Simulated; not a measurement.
**Si_F (0) in a 72-atom cell of MgF2 (P4_2/mnm)**

One charge state (0) of a substitutional impurity in MgF2 (P4_2/mnm), run in a cell of 72 host atoms with 1 F taken out and 1 Si put in.

Program: an electronic-structure code. Level of theory: plane-wave PAW DFT, PBEsol; relaxation and single points of a defect supercell. Results are calculated unless marked as measured.

## Step 1: The structure

The cell holds 72 atoms: 24 Mg, 47 F and 1 Si. Cell: a = 9.279 Å, b = 9.279 Å, c = 9.191 Å, α = 90.0°, β = 90.0°, γ = 90.0°. It derives from MgF2 (space group P4_2/mnm). Nearest the centre at fractional (0.402, 0.598, 0.500): Si28 at 0.00 Å, Mg25 at 1.99 Å, Mg62 at 2.00 Å, Mg68 at 2.00 Å, F48 at 2.58 Å, F29 at 2.82 Å, F15 at 2.82 Å, F35 at 2.82 Å.

Screening for the image-charge correction: ε∞ = (2.03, 2.03, 2.06), ε0 = (5.73, 5.73, 4.84), from a response run on this crystal (DFPT, PBEsol) at that run's own cell.

The cell's shortest repeat is 9.2 Å.

Spin is on, and the cell's moment is fixed at 1 μB.

## Step 2: Relaxation, PBEsol

Random displacements of about 0.05 Å break the site symmetry at the start, so that the relaxation can reach a distorted minimum if there is one. Forces are taken at one point at (¼, ¼, ¼). The electron count is odd, so at least one spin is unpaired; this run locks the moment at 1 μB.

q0_M1.relax/input.yaml

```yaml
crystal:
  lattice:
    - [9.27873723, 0.0, 0.0]
    - [0.0, 9.27873723, 0.0]
    - [0.0, 0.0, 9.19092355]
  atoms:
    - { symbol: Mg, position: [0.25, 0.25, 0.16666667] }
    - { symbol: Mg, position: [0.0, 0.0, 0.0] }
    - { symbol: F, position: [0.34826869, 0.34826869, 0.0] }
    - { symbol: F, position: [0.40173131, 0.09826869, 0.16666667] }
    - { symbol: F, position: [0.15173131, 0.15173131, 0.0] }
    - { symbol: F, position: [0.09826869, 0.40173131, 0.16666667] }
    - { symbol: Mg, position: [0.25, 0.25, 0.5] }
    - { symbol: Mg, position: [0.0, 0.0, 0.33333333] }
    - { symbol: F, position: [0.34826869, 0.34826869, 0.33333333] }
    - { symbol: F, position: [0.40173131, 0.09826869, 0.5] }
    - { symbol: F, position: [0.15173131, 0.15173131, 0.33333333] }
    - { symbol: F, position: [0.09826869, 0.40173131, 0.5] }
    - { symbol: Mg, position: [0.25, 0.25, 0.83333333] }
    - { symbol: Mg, position: [0.0, 0.0, 0.66666667] }
    - { symbol: F, position: [0.34826869, 0.34826869, 0.66666667] }
    - { symbol: F, position: [0.40173131, 0.09826869, 0.83333333] }
    - { symbol: F, position: [0.15173131, 0.15173131, 0.66666667] }
    - { symbol: F, position: [0.09826869, 0.40173131, 0.83333333] }
    - { symbol: Mg, position: [0.25, 0.75, 0.16666667] }
    - { symbol: Mg, position: [0.0, 0.5, 0.0] }
    - { symbol: F, position: [0.34826869, 0.84826869, 0.0] }
    - { symbol: F, position: [0.40173131, 0.59826869, 0.16666667] }
    - { symbol: F, position: [0.15173131, 0.65173131, 0.0] }
    - { symbol: F, position: [0.09826869, 0.90173131, 0.16666667] }
    - { symbol: Mg, position: [0.25, 0.75, 0.5] }
    - { symbol: Mg, position: [0.0, 0.5, 0.33333333] }
    - { symbol: F, position: [0.34826869, 0.84826869, 0.33333333] }
    - { symbol: Si, position: [0.40173131, 0.59826869, 0.5] }
    - { symbol: F, position: [0.15173131, 0.65173131, 0.33333333] }
    - { symbol: F, position: [0.09826869, 0.90173131, 0.5] }
    - { symbol: Mg, position: [0.25, 0.75, 0.83333333] }
    - { symbol: Mg, position: [0.0, 0.5, 0.66666667] }
    - { symbol: F, position: [0.34826869, 0.84826869, 0.66666667] }
    - { symbol: F, position: [0.40173131, 0.59826869, 0.83333333] }
    - { symbol: F, position: [0.15173131, 0.65173131, 0.66666667] }
    - { symbol: F, position: [0.09826869, 0.90173131, 0.83333333] }
    - { symbol: Mg, position: [0.75, 0.25, 0.16666667] }
    - { symbol: Mg, position: [0.5, 0.0, 0.0] }
    - { symbol: F, position: [0.84826869, 0.34826869, 0.0] }
    - { symbol: F, position: [0.90173131, 0.09826869, 0.16666667] }
    - { symbol: F, position: [0.65173131, 0.15173131, 0.0] }
    - { symbol: F, position: [0.59826869, 0.40173131, 0.16666667] }
    - { symbol: Mg, position: [0.75, 0.25, 0.5] }
    - { symbol: Mg, position: [0.5, 0.0, 0.33333333] }
    - { symbol: F, position: [0.84826869, 0.34826869, 0.33333333] }
    - { symbol: F, position: [0.90173131, 0.09826869, 0.5] }
    - { symbol: F, position: [0.65173131, 0.15173131, 0.33333333] }
    - { symbol: F, position: [0.59826869, 0.40173131, 0.5] }
    - { symbol: Mg, position: [0.75, 0.25, 0.83333333] }
    - { symbol: Mg, position: [0.5, 0.0, 0.66666667] }
    - { symbol: F, position: [0.84826869, 0.34826869, 0.66666667] }
    - { symbol: F, position: [0.90173131, 0.09826869, 0.83333333] }
    - { symbol: F, position: [0.65173131, 0.15173131, 0.66666667] }
    - { symbol: F, position: [0.59826869, 0.40173131, 0.83333333] }
    - { symbol: Mg, position: [0.75, 0.75, 0.16666667] }
    - { symbol: Mg, position: [0.5, 0.5, 0.0] }
    - { symbol: F, position: [0.84826869, 0.84826869, 0.0] }
    - { symbol: F, position: [0.90173131, 0.59826869, 0.16666667] }
    - { symbol: F, position: [0.65173131, 0.65173131, 0.0] }
    - { symbol: F, position: [0.59826869, 0.90173131, 0.16666667] }
    - { symbol: Mg, position: [0.75, 0.75, 0.5] }
    - { symbol: Mg, position: [0.5, 0.5, 0.33333333] }
    - { symbol: F, position: [0.84826869, 0.84826869, 0.33333333] }
    - { symbol: F, position: [0.90173131, 0.59826869, 0.5] }
    - { symbol: F, position: [0.65173131, 0.65173131, 0.33333333] }
    - { symbol: F, position: [0.59826869, 0.90173131, 0.5] }
    - { symbol: Mg, position: [0.75, 0.75, 0.83333333] }
    - { symbol: Mg, position: [0.5, 0.5, 0.66666667] }
    - { symbol: F, position: [0.84826869, 0.84826869, 0.66666667] }
    - { symbol: F, position: [0.90173131, 0.59826869, 0.83333333] }
    - { symbol: F, position: [0.65173131, 0.65173131, 0.66666667] }
    - { symbol: F, position: [0.59826869, 0.90173131, 0.83333333] }
  host:
    repeats: [2, 2, 3]
    atoms:
      - { symbol: Mg, position: [0.5, 0.5, 0.5] }
      - { symbol: Mg, position: [0.0, 0.0, 0.0] }
      - { symbol: F, position: [0.69653738, 0.69653738, 0.0] }
      - { symbol: F, position: [0.80346262, 0.19653738, 0.5] }
      - { symbol: F, position: [0.30346262, 0.30346262, 0.0] }
      - { symbol: F, position: [0.19653738, 0.80346262, 0.5] }
basis:
  ecutwfc: 420
  xc_grid: 2
hamiltonian:
  xc: pbesol
  pseudopotentials: { kind: paw, paw: { folder: soft_1 }, xc_functional: pbe }
kpoints:
  mp_grid: { grid: [1, 1, 1], shift: [0.25, 0.25, 0.25] }
magnetization:
  spin_polarized: true
  initial_magnetization: 1
  spin_locking: { lock_magnetization: hard }
scf:
  occupations: { method: fixed }
  max_iter: 100
output:
  forces: true
  charged_corrections:
    epsilon: [2.03, 2.03, 2.06]
    static_epsilon: [5.73, 5.73, 4.84]
    defect_position: [0.401731, 0.598269, 0.5]
relax:
  f_tol: 0.02
  max_steps: 80
  random_displacement: { amplitude: 0.05, seed: 7577 }
checkpoint:
  write: "../q0_M1.relax.run"
  compress: false
  write_wavefunctions: true
  write_every: 100000
```

Launch:

```sh
> dft run input.yaml --threads 4 --pin off --max-ram 15073MiB --backend cpu --events-out ev --progress --plain --runs-dir out
```

Numbers of over 12 decimals in the logs are rounded to 6 here.

What it wrote:

```text
[... repeated set-up lines and file paths are left out, and long positions are rounded to six places ...]
Engine: dft, x86_64-unknown-linux-gnu
Pseudopotentials: kind: paw
Pseudopotential: Mg, paw, valence charge 10, recommended cutoff 420 eV (normal), soft_1/Mg.paw
Pseudopotential: F, paw, valence charge 7, recommended cutoff 420 eV (normal), soft_1/F.paw
Pseudopotential: Si, paw, valence charge 4, recommended cutoff 420 eV (normal), soft_1/Si.paw
Functional definition: PBEsol
  exchange = pbesol_x
  correlation = pbesol_c
Crystal: 72 atoms, lattice volume = 791.292 Å³
Basis set: ecut = 420 eV, 15483 PW (Γ), exchange–correlation on 128×128×128 points (8 copies of the dense FFT grid, shifted against one another)
Bands: 359, of which v1, the nominal top of the filled ones, is band 287 counted from 1 (286 counted from 0)
Symmetry: 1 space group operations
k-points: 1
Non-local potential: Mg, projectors of the file, l = 0: 3, l = 1: 2, l = 2: 1
Non-local potential: F, projectors of the file, l = 0: 2, l = 1: 2, l = 2: 1
Non-local potential: Si, projectors of the file, l = 0: 2, l = 1: 2, l = 2: 1
PAW form: soft (Blöchl's): semilocal exchange-correlation on the pseudo side does not see the compensation charge
PAW frozen core: Mg, regenerated for the run's functional, and the local potential with it (the file was generated under x = pbe(κ = 0.804, μ = 0.219515), c = pbe(β = 0.066725))
PAW frozen core: F, regenerated for the run's functional, and the local potential with it (the file was generated under x = pbe(κ = 0.804, μ = 0.219515), c = pbe(β = 0.066725))
PAW frozen core: Si, regenerated for the run's functional, and the local potential with it (the file was generated under x = pbe(κ = 0.804, μ = 0.219515), c = pbe(β = 0.066725))
PAW one-centre angular grid: Mg, 110 points (default); XC on 64 Gauss nodes
PAW one-centre angular grid: F, 110 points (default); XC on 64 Gauss nodes
PAW one-centre angular grid: Si, 110 points (default); XC on 64 Gauss nodes
Initial density: superposition of atomic densities (chi_scale 0.1, normalization cell, long waves kept (reshape's long-wave potential 0.67 eV rms))
Starting moments: Σ|m| = 1 μB on 72 of 72 sites
Initial wavefunctions: pseudopotential atomic-orbital guess
Functional: x = pbesol(κ = 0.804, μ = 0.123457), c = pbesol(β = 0.046)
SCF iter   1: F=—  HF=-84273.665932 eV  |F-HF|=—  |Δ(HF+E_count)|=         —  Δρ=6.74e-2 (↑6.52e-2 ↓6.74e-2)  dr2=1.58e2  dr2_m=1.19e-1  M=1.000 μB ∫|m|=1.049 μB  β_m=0.30  ethr=3.10e-3  ⟨swp⟩=7.0  Hψ=2150  notcnv=0  defer=138
preconditioner: auto → Resta (q_TF=auto, 2.585 Å⁻¹)  ε∞=3.1  [insulator: Δε(μ)=0.050 eV  Ē_g=17.704 eV  n_scr=250 (ndim 8)  ℏωp=25.8 eV  f_vac=0.002  ε∞_Penn≈3.1]
spin=Collinear: Resta preconditioning applied to the charge; magnetization (m = ρ↑ − ρ↓) channel mixes plain (no charge-response kernel on spin).
SCF iter   2: F=—  HF=-84246.893984 eV  |F-HF|=—  |Δ(HF+E_count)|=    2.68e1  Δρ=3.60e-2 (↑3.52e-2 ↓3.60e-2)  dr2=3.45e1  dr2_m=1.65e-1  M=1.000 μB ∫|m|=1.082 μB  β_m=0.39  ethr=3.10e-3  ⟨swp⟩=3.0  Hψ=1305  notcnv=0  defer=141
SCF iter   3: F=—  HF=-84239.106198 eV  |F-HF|=—  |Δ(HF+E_count)|=    7.79e0  Δρ=1.78e-2 (↑1.76e-2 ↓1.78e-2)  dr2=1.03e1  dr2_m=4.87e-2  M=1.000 μB ∫|m|=1.071 μB  β_m=0.51  ethr=3.10e-3  ⟨swp⟩=2.5  Hψ=1300  notcnv=0  defer=137
SCF iter   4: F=—  HF=-84236.660084 eV  |F-HF|=—  |Δ(HF+E_count)|=    2.45e0  Δρ=5.10e-3 (↑5.10e-3 ↓5.08e-3)  dr2=1.18e0  dr2_m=3.37e-3  M=1.000 μB ∫|m|=1.071 μB  β_m=0.57  ethr=1.80e-3  ⟨swp⟩=2.5  Hψ=1192  notcnv=0  defer=138
SCF iter   5: F=—  HF=-84236.406330 eV  |F-HF|=—  |Δ(HF+E_count)|=   2.54e-1  Δρ=2.24e-3 (↑2.05e-3 ↓2.24e-3)  dr2=1.20e-1  dr2_m=1.32e-3  M=1.000 μB ∫|m|=1.074 μB  β_m=0.70  ethr=2.06e-4  ⟨swp⟩=2.5  Hψ=1299  notcnv=0  defer=141
SCF iter   6: F=—  HF=-84236.420766 eV  |F-HF|=—  |Δ(HF+E_count)|=   1.44e-2  Δρ=9.99e-4 (↑9.99e-4 ↓7.29e-4)  dr2=1.85e-2  dr2_m=1.16e-3  M=1.000 μB ∫|m|=1.092 μB  β_m=0.77  ethr=2.10e-5  ⟨swp⟩=2.5  Hψ=1254  notcnv=0  defer=141
SCF iter   7: F=—  HF=-84236.432764 eV  |F-HF|=—  |Δ(HF+E_count)|=   1.20e-2  Δρ=1.73e-3 (↑6.47e-4 ↓1.73e-3)  dr2=1.76e-2  dr2_m=8.61e-3  M=1.000 μB ∫|m|=1.222 μB  β_m=0.73  ethr=3.23e-6  ⟨swp⟩=2.5  Hψ=1229  notcnv=0  defer=141
SCF iter   8: F=—  HF=-84236.460964 eV  |F-HF|=—  |Δ(HF+E_count)|=   2.82e-2  Δρ=2.75e-3 (↑2.75e-3 ↓2.01e-3)  dr2=3.52e-2  dr2_m=3.56e-2  M=1.000 μB ∫|m|=1.502 μB  β_m=0.71  ethr=3.08e-6  ⟨swp⟩=3.0  Hψ=1022  notcnv=0  defer=141  recentre
SCF iter   9: F=—  HF=-84236.467236 eV  |F-HF|=—  |Δ(HF+E_count)|=   6.27e-3  Δρ=2.84e-3 (↑2.84e-3 ↓2.11e-3)  dr2=4.06e-2  dr2_m=3.79e-2  M=1.000 μB ∫|m|=1.534 μB  β_m=0.67  ethr=3.08e-6  ⟨swp⟩=2.0  Hψ=874  notcnv=0  defer=137
SCF iter  10: F=—  HF=-84236.518531 eV  |F-HF|=—  |Δ(HF+E_count)|=   5.13e-2  Δρ=2.49e-3 (↑2.49e-3 ↓1.70e-3)  dr2=2.67e-2  dr2_m=2.76e-2  M=1.000 μB ∫|m|=1.659 μB  β_m=0.45  ethr=3.08e-6  ⟨swp⟩=3.0  Hψ=1406  notcnv=0  defer=141
SCF iter  11: F=—  HF=-84236.555320 eV  |F-HF|=—  |Δ(HF+E_count)|=   3.68e-2  Δρ=1.58e-3 (↑1.58e-3 ↓1.02e-3)  dr2=4.50e-3  dr2_m=1.20e-2  M=1.000 μB ∫|m|=1.706 μB  β_m=0.78  ethr=3.08e-6  ⟨swp⟩=3.0  Hψ=1447  notcnv=0  defer=141
SCF iter  12: F=-84236.602455 eV  HF=-84236.603174 eV  |F-HF|=7.19e-4  |Δ(HF+E_count)|=   4.79e-2  Δρ=3.13e-4 (↑3.13e-4 ↓2.92e-4)  dr2=2.04e-3  dr2_m=1.32e-4  M=1.000 μB ∫|m|=1.866 μB  β_m=0.75  ethr=7.86e-7  ⟨swp⟩=4.5  Hψ=1709  notcnv=0  defer=141
SCF iter  13: F=-84236.601997 eV  HF=-84236.602453 eV  |F-HF|=4.56e-4  |Δ(HF+E_count)|=   7.20e-4  Δρ=4.78e-4 (↑4.78e-4 ↓4.52e-4)  dr2=4.20e-3  dr2_m=8.43e-4  M=1.000 μB ∫|m|=1.861 μB  β_m=0.74  ethr=3.56e-7  ⟨swp⟩=3.0  Hψ=1587  notcnv=0  defer=141
SCF iter  14: F=-84236.603279 eV  HF=-84236.603296 eV  |F-HF|=1.70e-5  |Δ(HF+E_count)|=   8.43e-4  Δρ=8.40e-5 (↑7.78e-5 ↓8.40e-5)  dr2=1.11e-4  dr2_m=1.98e-5  M=1.000 μB ∫|m|=1.872 μB  β_m=0.78  ethr=3.56e-7  ⟨swp⟩=3.0  Hψ=1320  notcnv=0  defer=141
SCF iter  15: F=-84236.603371 eV  HF=-84236.603349 eV  |F-HF|=2.20e-5  |Δ(HF+E_count)|=   5.27e-5  Δρ=1.07e-4 (↑1.07e-4 ↓4.70e-5)  dr2=8.31e-5  dr2_m=3.09e-5  M=1.000 μB ∫|m|=1.873 μB  β_m=0.89  ethr=1.93e-8  ⟨swp⟩=3.0  Hψ=1527  notcnv=0  defer=141
SCF iter  16: F=-84236.603411 eV  HF=-84236.603393 eV  |F-HF|=1.75e-5  |Δ(HF+E_count)|=   4.44e-5  Δρ=7.69e-5 (↑7.69e-5 ↓2.60e-5)  dr2=3.19e-5  dr2_m=1.64e-5  M=1.000 μB ∫|m|=1.873 μB  β_m=0.95  ethr=1.45e-8  ⟨swp⟩=2.5  Hψ=1128  notcnv=0  defer=141
[...]
relax step  23: F+E_penalty+E_count = -84242.70410605 eV  Δ(F+E_penalty+E_count) = -1.759e-2 eV  max|allowed force component| = 1.786e-1 eV/Å  Δτ_max = 0.1329 Å  (12 SCF iters, accepted)
relax step  24: F+E_penalty+E_count = -84242.73143331 eV  Δ(F+E_penalty+E_count) = -2.733e-2 eV  max|allowed force component| = 1.180e-1 eV/Å  Δτ_max = 0.0867 Å  (6 SCF iters, dr2 threshold 2.71e-5 eV, accepted)
relax step  25: F+E_penalty+E_count = -84242.79059731 eV  Δ(F+E_penalty+E_count) = -5.916e-2 eV  max|allowed force component| = 2.652e-1 eV/Å  Δτ_max = 0.1950 Å  (11 SCF iters, dr2 threshold 6.08e-6 eV, accepted)
relax step  26: F+E_penalty+E_count = -84242.88809170 eV  Δ(F+E_penalty+E_count) = -9.749e-2 eV  max|allowed force component| = 2.591e-1 eV/Å  Δτ_max = 0.2000 Å  (9 SCF iters, dr2 threshold 3.07e-5 eV, accepted)
relax step  27: F+E_penalty+E_count = -84242.95078319 eV  Δ(F+E_penalty+E_count) = -6.269e-2 eV  max|allowed force component| = 2.927e-1 eV/Å  Δτ_max = 0.1943 Å  (7 SCF iters, dr2 threshold 6.40e-5 eV, accepted)
relax step  28: F+E_penalty+E_count = -84242.99346459 eV  Δ(F+E_penalty+E_count) = -4.268e-2 eV  max|allowed force component| = 2.735e-1 eV/Å  Δτ_max = 0.0999 Å  (6 SCF iters, dr2 threshold 8.17e-5 eV, accepted)
relax step  29: F+E_penalty+E_count = -84243.03063560 eV  Δ(F+E_penalty+E_count) = -3.717e-2 eV  max|allowed force component| = 2.010e-1 eV/Å  Δτ_max = 0.1131 Å  (6 SCF iters, dr2 threshold 6.54e-5 eV, accepted)
relax step  30: F+E_penalty+E_count = -84243.04697447 eV  Δ(F+E_penalty+E_count) = -1.634e-2 eV  max|allowed force component| = 1.820e-1 eV/Å  Δτ_max = 0.1034 Å  (6 SCF iters, dr2 threshold 2.18e-5 eV, accepted)
relax step  31: F+E_penalty+E_count = -84242.99661350 eV  Δ(F+E_penalty+E_count) = +5.036e-2 eV  max|allowed force component| = 6.757e-1 eV/Å  Δτ_max = 0.1626 Å  (8 SCF iters, dr2 threshold 1.79e-5 eV, rejected (line search))
relax step  32: F+E_penalty+E_count = -84243.05965603 eV  Δ(F+E_penalty+E_count) = -1.268e-2 eV  max|allowed force component| = 1.439e-1 eV/Å  Δτ_max = 0.0716 Å  (9 SCF iters, accepted)
relax step  33: F+E_penalty+E_count = -84243.06522315 eV  Δ(F+E_penalty+E_count) = -5.567e-3 eV  max|allowed force component| = 1.792e-2 eV/Å  Δτ_max = 0.0271 Å  (5 SCF iters, dr2 threshold 1.29e-5 eV, accepted)
iter 1 solved again at ethr=1.85e-10 eV; its pass at ethr=3.10e-3 eV (dr2=1.06e-6 eV) is discarded
SCF iter   1: F=—  HF=-84243.065223 eV  |F-HF|=—  |Δ(HF+E_count)|=         —  Δρ=6.45e-6 (↑6.45e-6 ↓6.24e-6)  dr2=1.06e-6  dr2_m=2.41e-8  M=1.000 μB ∫|m|=1.068 μB  β_m=0.30  ethr=1.85e-10  ⟨swp⟩=1.0  Hψ=1744  notcnv=0  defer=134
SCF iter   2: F=—  HF=-84243.065223 eV  |F-HF|=—  |Δ(HF+E_count)|=   1.60e-7  Δρ=4.70e-6 (↑4.70e-6 ↓4.54e-6)  dr2=6.26e-7  dr2_m=1.58e-8  M=1.000 μB ∫|m|=1.068 μB  β_m=0.65  ethr=1.85e-10  ⟨swp⟩=2.0  Hψ=871  notcnv=0  defer=134
iter 3 did not close the SCF: its close was put off for a magnetic moment that had not settled (scf_convergence_deferred on its scf_iter line)
SCF iter   3: F=-84243.065223 eV  HF=-84243.065223 eV  |F-HF|=1.68e-8  |Δ(HF+E_count)|=   3.42e-7  Δρ=1.75e-6 (↑1.69e-6 ↓1.75e-6)  dr2=7.02e-8  dr2_m=1.15e-9  M=1.000 μB ∫|m|=1.068 μB  β_m=0.61  ethr=1.75e-11  ⟨swp⟩=3.0  Hψ=2278  notcnv=0
SCF iter   4: F=-84243.065223 eV  HF=-84243.065223 eV  |F-HF|=2.69e-9  |Δ(HF+E_count)|=   1.28e-8  Δρ=4.35e-7 (↑4.00e-7 ↓4.35e-7)  dr2=3.32e-9  dr2_m=2.40e-10  M=1.000 μB ∫|m|=1.068 μB  ethr=1.23e-11  ⟨swp⟩=2.0  Hψ=2075  notcnv=0
SCF 34 converged in 4 iterations: F = -84243.065223 eV  dr2 = 3.32e-9
relax step  34: F+E_penalty+E_count = -84243.06522338 eV  Δ(F+E_penalty+E_count) = -2.279e-7 eV  max|allowed force component| = 1.791e-2 eV/Å  Δτ_max = 0.0000 Å  (4 SCF iters, accepted)
NSCF: frozen V_eff on 1 k-points
the band table was solved once a step of the walk had ended and its energy, with any forces and stress, was formed, with the checks that follow a solve (2964 applications of the Hamiltonian). They found nothing against the state; [...]
SCF converged after 4 iterations
Magnetization: 1.0000 μB (287.0000 up, 286.0000 down)
Absolute magnetization: 1.0693 μB (∫|ρ↑−ρ↓|, with the PAW one-centre terms)
Spin contamination: 0.0045 ħ² per cell (⟨S²⟩ above its minimum at these occupations)
Per-site moments (μB) at R_I (Å): [(0.000117668, 0.815471), (2.1091646018009146e-5, 0.807747), (0.000221708, 0.820654), [... 69 left out ...]
Free energy (F): -84243.065223 eV
Harris-Foulkes:  -84243.065223 eV  (|F-HF|=2.69e-9)
Internal energy: -84243.065223 eV  (E = F + TS)
E sigma→0 (E₀):  -84243.065223 eV
Fermi energy:    7.616031 (↑ 7.616031, ↓ 7.304876) eV
--- Per-component energies (eV) ---
  E_band       = -9767.642773
  E_kinetic    = 11101.918062
  E_local      = -66749.223459  (includes V_loc(G=0)·N_el)
  E_nonlocal   = 8826.132158
  E_hartree    = 23503.922373
  E_xc         = -4291.043927
  E_vxc        = -5518.425669  (∫ρ·V_xc dr)
  E_paw        = -16772.154967  (= ΣΔE_a)
  E_vpaw       = -4435.917058  (= ΣTr[D̂ρ^β])
  E_aug_tail   = 0.028463  (compensation charges beyond the density's cutoff)
  E_ewald      = -39866.082986
  E_core_change = 3.439062  (= ΣΔE_core)
  E_smearing   = -0.000000  (= −TS)
  E_closure    = 0.000000  (closes the sum)
  Σ components = -84243.065223   (vs F -84243.065223, Δ=0.00e0)
--- Forces (eV/Å), atoms counted from 1 ---
  atom   1  Mg     0.00694080     0.00114496     0.00377652
  atom   2  Mg    -0.00220410     0.00257554     0.00466364
  [... 12 atoms left out ...]
  atom  15  F     -0.00355451    -0.00548942     0.00925036
  [... 9 atoms left out ...]
  atom  25  Mg     0.00897044    -0.01790837     0.00067131
  [... 2 atoms left out ...]
  atom  28  Si     0.00835168    -0.00115450    -0.00255882
  atom  29  F     -0.00869579    -0.00056012    -0.00004301
  [... 3 atoms left out ...]
  atom  33  F     -0.00541284     0.00054441     0.00896503
  [... 1 atom left out ...]
  atom  35  F      0.00494282    -0.00526636    -0.00534996
  [... 12 atoms left out ...]
  atom  48  F      0.00579704    -0.00261892     0.00196610
  [... 13 atoms left out ...]
  atom  62  Mg    -0.00151069     0.00923518     0.00154047
  [... 5 atoms left out ...]
  atom  68  Mg    -0.00673054    -0.00020380     0.00706834
  [... 2 atoms left out ...]
  atom  71  F      0.00587798     0.00239387     0.00373019
  [... 1 atom left out ...]
  max |Σ_I F_I| component: 5.29e-5 eV/Å
--- Band table (eV) ---
  k-point 0 ↑: bands = ["-68.3475", "-68.3303", "-68.3160", "-68.1747", [... 351 left out ...] "17.8699", "17.9152", "17.9771", "18.0092"]
  k-point 0 ↓: bands = ["-68.3474", "-68.3302", "-68.3160", "-68.1745", [... 351 left out ...] "17.8882", "17.9348", "17.9932", "18.0253"]
--- Relaxed structure (34 steps of the walk, 33 accepted, 0 SCFs on fresh bases) ---
  F+E_penalty+E_count = -84243.06522338 eV   max|allowed force component| = 1.791e-2 eV/Å
  atoms:
    - { symbol: Mg, position: [0.248287, 0.240558, 0.164426] }
    - { symbol: Mg, position: [-0.000867, -0.007511, -0.001644] }
    [... 12 atoms left out ...]
    - { symbol: F, position: [0.354366, 0.331370, 0.669671] }
    [... 9 atoms left out ...]
    - { symbol: Mg, position: [0.280597, 0.891807, 0.496293] }
    [... 2 atoms left out ...]
    - { symbol: Si, position: [0.326595, 0.633791, 0.518128] }
    - { symbol: F, position: [0.128466, 0.652218, 0.303353] }
    [... 3 atoms left out ...]
    - { symbol: F, position: [0.337321, 0.896613, 0.702396] }
    [... 1 atom left out ...]
    - { symbol: F, position: [0.176356, 0.618108, 0.665481] }
    [... 12 atoms left out ...]
    - { symbol: F, position: [0.603081, 0.395766, 0.500570] }
    [... 13 atoms left out ...]
    - { symbol: Mg, position: [0.496441, 0.485621, 0.334555] }
    [... 5 atoms left out ...]
    - { symbol: Mg, position: [0.507814, 0.487665, 0.673472] }
    [... 2 atoms left out ...]
    - { symbol: F, position: [0.658999, 0.642321, 0.670892] }
    [... 1 atom left out ...]
```

The job ended after 24 min (4 threads of Intel Xeon Platinum 8259CL at 2.50GHz (Skylake/Cascade Lake), shared host; peak memory 3.2 GiB; 80 min of CPU time).

(Continued in part 2 of 2.)

[Logs are printed without paths, hosts, clocks, repeated set-up lines and the standing remarks that a program may print on its own settings, such as how far it seeks lower states.]

[Hosts, paths, dates, database ids (printed as entryN), source tags and the programs' standing remarks are cut or masked in the printed files.]

[A defect's name tells the site on which it was built; relaxed atoms can leave that site.]

[For some hosts the program warned that the k-mesh of the response run may be too coarse for force constants and the static dielectric constant; such warnings are not shown here.]
